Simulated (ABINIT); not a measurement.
# CdTe (F-43m): G0W0 with ABINIT, start to end

Aim: the G0W0 gap of CdTe (F-43m) on PBE with spin-orbit coupling, step by step.

Calculated with ABINIT 10.8.3; PBE and many-body steps on it, plane waves.

**The experiments to reproduce.**

- Gap 1.32 ± 0.02 eV: direct optical gap from Tauc analysis, 2.5 h deposition; UV-vis diffuse reflectance; film (electrodeposited 2.5 h on FTO, nearly stoichiometric) (“Electrodeposition of CdTe Thin Films for Solar Energy Water Splitting”, 2020, pmc:7177234).

- Gap 1.592 eV: near-band-edge L1 bound-exciton energy extrapolated to 0 K (Varshni), slightly below the true gap; temperature-dependent photoluminescence; 0 K; bulk crystal (vertical Bridgman single crystal) (“Photoluminescence characteristics of Cd1-xMnxTe single crystals grown by the vertical Bridgman method”, 2012, pmc:3275455).

- Gap 1.48 ± 0.02 eV: direct optical gap from Tauc analysis, 1.5 h deposition; UV-vis diffuse reflectance; film (electrodeposited 1.5 h on FTO, Te-rich) (“Electrodeposition of CdTe Thin Films for Solar Energy Water Splitting”, 2020, pmc:7177234).

Most raw output is cut from this account.

## (1) The starting structure

Symmetry: F-43m, No. 216, cubic system. Conventional cell: a = 6.480 Å, b = 6.480 Å, c = 6.480 Å, α = 90.00°, β = 90.00°, γ = 90.00°. Cd has 4 Te at 2.81 Å nearest. Nearest to Te lie 4 Cd at 2.81 Å. Farther neighbours and most contacts between anions are not listed.

The cell and positions come from the Crystallography Open Database and are kept as given unless a step says otherwise.

## (2) Ground state

This step: ABINIT 10.8.3; DFT, PBE with spin-orbit coupling, plane waves, norm-conserving pseudopotentials.

The ground-state density comes first.

run.abi

```
acell 3*1.0 Angstrom
rprim 
  0.000000000000 3.240000000000 3.240000000000
  3.240000000000 0.000000000000 3.240000000000
  3.240000000000 3.240000000000 0.000000000000
ntypat 2
znucl 48 52
natom 2
typat 1 2
xred 
  0.000000000000 0.000000000000 0.000000000000
  0.250000000000 0.250000000000 0.250000000000
pp_dirpath "pseudos"
pseudos "Cd.upf, Te.upf"
ecut 47
nspinor 2
ngkpt 4 4 4
nshiftk 1
shiftk 0 0 0
kptopt 1
chksymbreak 0
nband 54
occopt 1
tolvrs 1e-10
nstep 60
prtwf 0
optforces 0
optstress 0
indata_prefix "in"
outdata_prefix "out"
tmpdata_prefix "tmp"
```

Command:

```sh
$ OMP_NUM_THREADS=1 mpirun -n 8 abinit run.abi > log
```

The job ended after 94 s (8 MPI ranks of Arm Neoverse N1, shared host; peak memory 0.94 GiB; 12 min of CPU time).

This step gave:

```
total energy               : -12416.2316 eV
gap                        : 0.4939 eV
k of the valence top       : 0, 0, 0
k of the conduction bottom : 0, 0, 0
least direct gap           : 0.4939 eV
```

The gap is direct, at Γ.

## (3) Bands along the symmetry lines

Levels along a band path, at the cheap level, show where the edges lie and whether the meshes to come will hold them.

run.abi

```
acell 3*1.0 Angstrom
rprim 
  0.000000000000 3.240000000000 3.240000000000
  3.240000000000 0.000000000000 3.240000000000
  3.240000000000 3.240000000000 0.000000000000
ntypat 2
znucl 48 52
natom 2
typat 1 2
xred 
  0.000000000000 0.000000000000 0.000000000000
  0.250000000000 0.250000000000 0.250000000000
pp_dirpath "pseudos"
pseudos "Cd.upf, Te.upf"
ecut 47
nspinor 2
iscf -2
irdden 1
kptopt 0
nkpt 26
kpt 
  0.00000000 0.00000000 0.00000000
  -0.12500000 -0.12500000 0.00000000
  -0.25000000 -0.25000000 0.00000000
  -0.37500000 -0.37500000 0.00000000
  -0.50000000 -0.50000000 0.00000000
  -0.46875000 -0.46875000 0.06250000
  -0.43750000 -0.43750000 0.12500000
  -0.40625000 -0.40625000 0.18750000
  -0.37500000 -0.37500000 0.25000000
  -0.37500000 0.00000000 0.37500000
  -0.28125000 0.00000000 0.28125000
  -0.18750000 0.00000000 0.18750000
  -0.09375000 0.00000000 0.09375000
  0.00000000 0.00000000 0.00000000
  0.00000000 0.00000000 0.12500000
  0.00000000 0.00000000 0.25000000
  0.00000000 0.00000000 0.37500000
  0.00000000 0.00000000 0.50000000
  -0.12500000 -0.06250000 0.43750000
  -0.25000000 -0.12500000 0.37500000
  -0.37500000 -0.18750000 0.31250000
  -0.50000000 -0.25000000 0.25000000
  -0.50000000 -0.31250000 0.18750000
  -0.50000000 -0.37500000 0.12500000
  -0.50000000 -0.43750000 0.06250000
  -0.50000000 -0.50000000 0.00000000
istwfk *1
nband 60
nbdbuf 6
tolwfr 1e-08
nstep 40
prtwf 0
prtvol 0
indata_prefix "in"
outdata_prefix "out"
tmpdata_prefix "tmp"
```

The job ended after 2.7 min (8 MPI ranks; peak memory 0.98 GiB; 21 min of CPU time).

Numbers from this step:

```
gap                        : 0.4939 eV
k of the valence top       : 0, 0, 0
k of the conduction bottom : 0, 0, 0
least direct gap           : 0.4939 eV
```

The gap is 0.494 eV, as in the run before at this level.

Electronic bands along the path, in eV, zero at the top of the highest filled band:

| point | band 41 | band 42 | band 43 | band 44 | band 45 | band 46 | band 47 | band 48 |
| --- | --- | --- | --- | --- | --- | --- | --- | --- |
| Γ | 0.00 | 0.00 | 0.00 | 0.00 | 0.49 | 0.49 | 4.09 | 4.09 |
| halfway | -1.56 | -1.56 | -1.18 | -1.18 | 2.67 | 2.67 | 3.06 | 3.06 |
| X | -2.32 | -2.32 | -1.98 | -1.98 | 2.33 | 2.33 | 2.40 | 2.40 |
| halfway | -2.60 | -2.40 | -2.04 | -1.98 | 2.42 | 2.43 | 2.93 | 3.01 |
| U | -3.02 | -2.72 | -1.83 | -1.79 | 2.59 | 2.63 | 4.14 | 4.33 |
| jump to K | -3.02 | -2.72 | -1.83 | -1.79 | 2.59 | 2.63 | 4.14 | 4.33 |
| halfway | -1.93 | -1.70 | -0.70 | -0.69 | 2.46 | 2.63 | 4.54 | 4.68 |
| Γ | 0.00 | 0.00 | 0.00 | 0.00 | 0.49 | 0.49 | 4.09 | 4.09 |
| halfway | -0.98 | -0.98 | -0.45 | -0.44 | 1.71 | 1.71 | 4.76 | 4.76 |
| L | -1.33 | -1.33 | -0.80 | -0.80 | 1.54 | 1.54 | 4.84 | 4.84 |
| halfway | -2.51 | -2.27 | -1.57 | -1.47 | 2.86 | 3.03 | 4.31 | 4.33 |
| W | -2.90 | -2.44 | -2.44 | -2.41 | 3.75 | 4.15 | 4.39 | 4.45 |
| halfway | -2.65 | -2.38 | -2.22 | -2.18 | 2.91 | 3.03 | 3.05 | 3.13 |
| X | -2.32 | -2.32 | -1.98 | -1.98 | 2.33 | 2.33 | 2.40 | 2.40 |

## (4) Empty states on the mesh, 4×4×4 mesh, 336 bands

The sums over transitions need many empty states on a uniform mesh; this step solves for them.

run.abi

```
acell 3*1.0 Angstrom
rprim 
  0.000000000000 3.240000000000 3.240000000000
  3.240000000000 0.000000000000 3.240000000000
  3.240000000000 3.240000000000 0.000000000000
ntypat 2
znucl 48 52
natom 2
typat 1 2
xred 
  0.000000000000 0.000000000000 0.000000000000
  0.250000000000 0.250000000000 0.250000000000
pp_dirpath "pseudos"
pseudos "Cd.upf, Te.upf"
ecut 47
nspinor 2
ngkpt 4 4 4
nshiftk 1
shiftk 0 0 0
kptopt 1
chksymbreak 0
iscf -2
irdden 1
istwfk *1
nband 336
nbdbuf 30
tolwfr 1e-09
nstep 60
prtvol 0
indata_prefix "in"
outdata_prefix "out"
tmpdata_prefix "tmp"
```

Run time: 11 min. Hardware: 8 MPI ranks; peak memory 1.4 GiB; 87 min of CPU time.

This step gave:

| Item | Value |
| --- | --- |
| gap | 0.4939 eV |
| k of the valence top | 0, 0, 0 |
| k of the conduction bottom | 0, 0, 0 |
| least direct gap | 0.4939 eV |
| k points computed | 8 |
| lowest point of the top converged band, above the valence top | 80.5052 eV |

On this mesh the gap is 0.494 eV.

## (5) Screening, 4×4×4 mesh, 306 bands, screening to 149.7 eV

The RPA dielectric matrix is built and inverted for each q.

This step: RPA screening on PBE with spin-orbit coupling, plane waves, norm-conserving pseudopotentials.

Edit run.abi of step 4 so:

```diff
@@ -21,10 +21,11 @@
 chksymbreak 0
-iscf -2
-irdden 1
 istwfk *1
-nband 336
-nbdbuf 30
-tolwfr 1e-09
-nstep 60
-prtvol 0
+occopt 1
+irdwfk 1
+optdriver 3
+nband 306
+ecuteps 5.5
+inclvkb 0
+awtr 1
+symchi 1
 indata_prefix "in"
```

Run time: 22 min. Hardware: 8 MPI ranks; peak memory 8.8 GiB.

This step gave:

```yaml
eps_infinity_with_local_fields_on_this_mesh_along_the_program_s_q_direction: 54.86
the_same_without_local_fields: 56.68
plasma_frequency: 29.86 eV
plane_waves_in_the_screening_matrix: 283
```

Local fields lower ε∞ by 3 %.

## (6) Self-energy, 4×4×4 mesh, 306 bands, screening to 149.7 eV

The self-energy is evaluated for the states that the input lists, and the levels follow from it, in one-shot runs by the linearised quasiparticle equation.

This step: G0W0 on PBE with spin-orbit coupling, plane waves, norm-conserving pseudopotentials.

Edit run.abi of step 5 so:

```diff
@@ -24,8 +24,15 @@
 irdwfk 1
-optdriver 3
+optdriver 4
 nband 306
+gwcalctyp 0
+ecutsigx 47
+symsigma 0
+nkptgw 1
+kptgw 
+  0.0000000000 0.0000000000 0.0000000000
+bdgw 
+  41 48
 ecuteps 5.5
-inclvkb 0
-awtr 1
-symchi 1
+irdscr 1
+ppmodel 1
 indata_prefix "in"
```

Wall time 6.1 min (8 MPI ranks); peak memory 5.3 GiB; 49 min of CPU time.

This step gave:

| Quantity | Value |
| --- | --- |
| G0W0 gap on the points computed | 1.225 eV |
| starting gap on the mesh | 0.4939 eV |
| k of the valence top | 0, 0, 0 |
| k of the conduction bottom | 0, 0, 0 |
| Z at the valence top | 0.799 |
| Z at the conduction bottom | 0.811 |
| least direct G0W0 gap on the computed points | 1.225 eV |

The gap on the mesh goes from 0.49 eV to 1.23 eV, a correction of +0.73 eV.

Limits: finite bands, cutoff and mesh; screening head approximate; coarse k mesh. v1 is the top filled band, c1 the lowest empty one. The levels before and after the correction (eV, zero at the valence-band top of each column):

|  | conduction bottom | valence top |
| --- | --- | --- |
| Kohn-Sham | 0.49 | 0.00 |
| G0W0 | 1.23 | 0.00 |

|  | level | energy (eV) |
| --- | --- | --- |
| Kohn-Sham | Γ v4 | 0.000 |
| Kohn-Sham | Γ v3-v2 | 0.000 |
| Kohn-Sham | Γ v1 | 0.000 |
| Kohn-Sham | Γ c1-c2 | 0.494 |
| Kohn-Sham | Γ c3-c4 | 4.091 |
| G0W0 | Γ v4 | -0.006 |
| G0W0 | Γ v3-v2 | -0.001 |
| G0W0 | Γ v1 | -0.010 |
| G0W0 | Γ c1-c2 | 1.225 |
| G0W0 | Γ c3-c4 | 4.740 |

## (7) Where the time went

Times are wall times on 8 MPI ranks of Arm Neoverse N1, shared host, good to a factor of about two.

| step | time | share | memory (GiB) |
| --- | --- | --- | --- |
| ground state | 94 s | 4 % | 0.94 |
| bands along the symmetry lines | 2.7 min | 6 % | 0.98 |
| empty states on the mesh | 11 min | 25 % | 1.4 |
| screening | 22 min | 51 % | 8.8 |
| self-energy | 6.1 min | 14 % | 5.3 |

## (8) Results

```json
{
 "PBE gap": "0.49 eV, direct",
 "G0W0 gap on the mesh": "1.23 eV",
 "GW settings": "4×4×4 mesh, 306 bands, screening to 149.7 eV, Godby-Needs plasmon pole",
 "known limits": "not at the basis limit; mesh may overstate the screening; screening head approximate; coarse k mesh"
}
```

What this shows: G0W0 moves the gap on the mesh from 0.49 eV to 1.23 eV (+0.73 eV), with Z of 0.80 and 0.81 at the edges. Local fields lower the RPA ε∞ on this mesh from 56.68 to 54.86. Only 1 of the mesh's irreducible points was corrected, so a valley elsewhere could overtake. The dearest step here is «screening». Against experiment, by G0W0@PBE: the direct gap of 1.23 eV lies −0.09 eV from the measured 1.32 ± 0.02 eV (direct, 2020); the direct gap of 1.23 eV lies −0.37 eV from the measured 1.592 eV (exciton, 0 K, 2012); the direct gap of 1.23 eV lies −0.25 eV from the measured 1.48 ± 0.02 eV (direct, 2020). An exciton line or allowed optical edge lies below the quasiparticle gap by the binding energy; a forbidden edge can push the onset above it. The calculation has static nuclei and no excitons; a measured gap holds zero-point and thermal motion, which mostly lowers it. Bands and cutoff are finite, so the gap is not at the basis limit. The miss can reach some tenths of an eV and take either sign; the mesh is an error of its own. In the G0W0 run levels were corrected at 1 k point alone, so a gap called «on the mesh» is the least over those, and an edge elsewhere would be missed. The 4×4×4 mesh is coarse for this cell, which bears on the long-range parts of exchange and screening. The RPA ε∞ on this mesh reaches over 25; with a narrow direct gap a coarse mesh can overstate it, and the correction is then too small. The long-wavelength limit of the screening leaves out the non-local commutator, which shifts ε∞.

[Paths, hosts, dates, memory and timing lines, banners, echoed tables and standing remarks are left out of the program output.]

[Logs are printed without paths, hosts, clocks, repeated set-up lines and the standing remarks that a program may print on its own settings, such as how far it seeks lower states.]

[Runs of the session that timed out or met a known fault of the program may be left out.]

[Hosts, paths, dates, database ids (printed as entryN), source tags and the programs' standing remarks are cut or masked in the printed files.]

[G0W0 gaps are taken among the corrected bands and points alone; a level outside them can change the order at an edge.]

[Where the unnamed code stands beside ABINIT at settings called matched, ABINIT's density can come from a denser mesh and the files from another edition; pairs whose starting gaps differed by over 0.03 eV were left out, so agreement reads better than it is.]
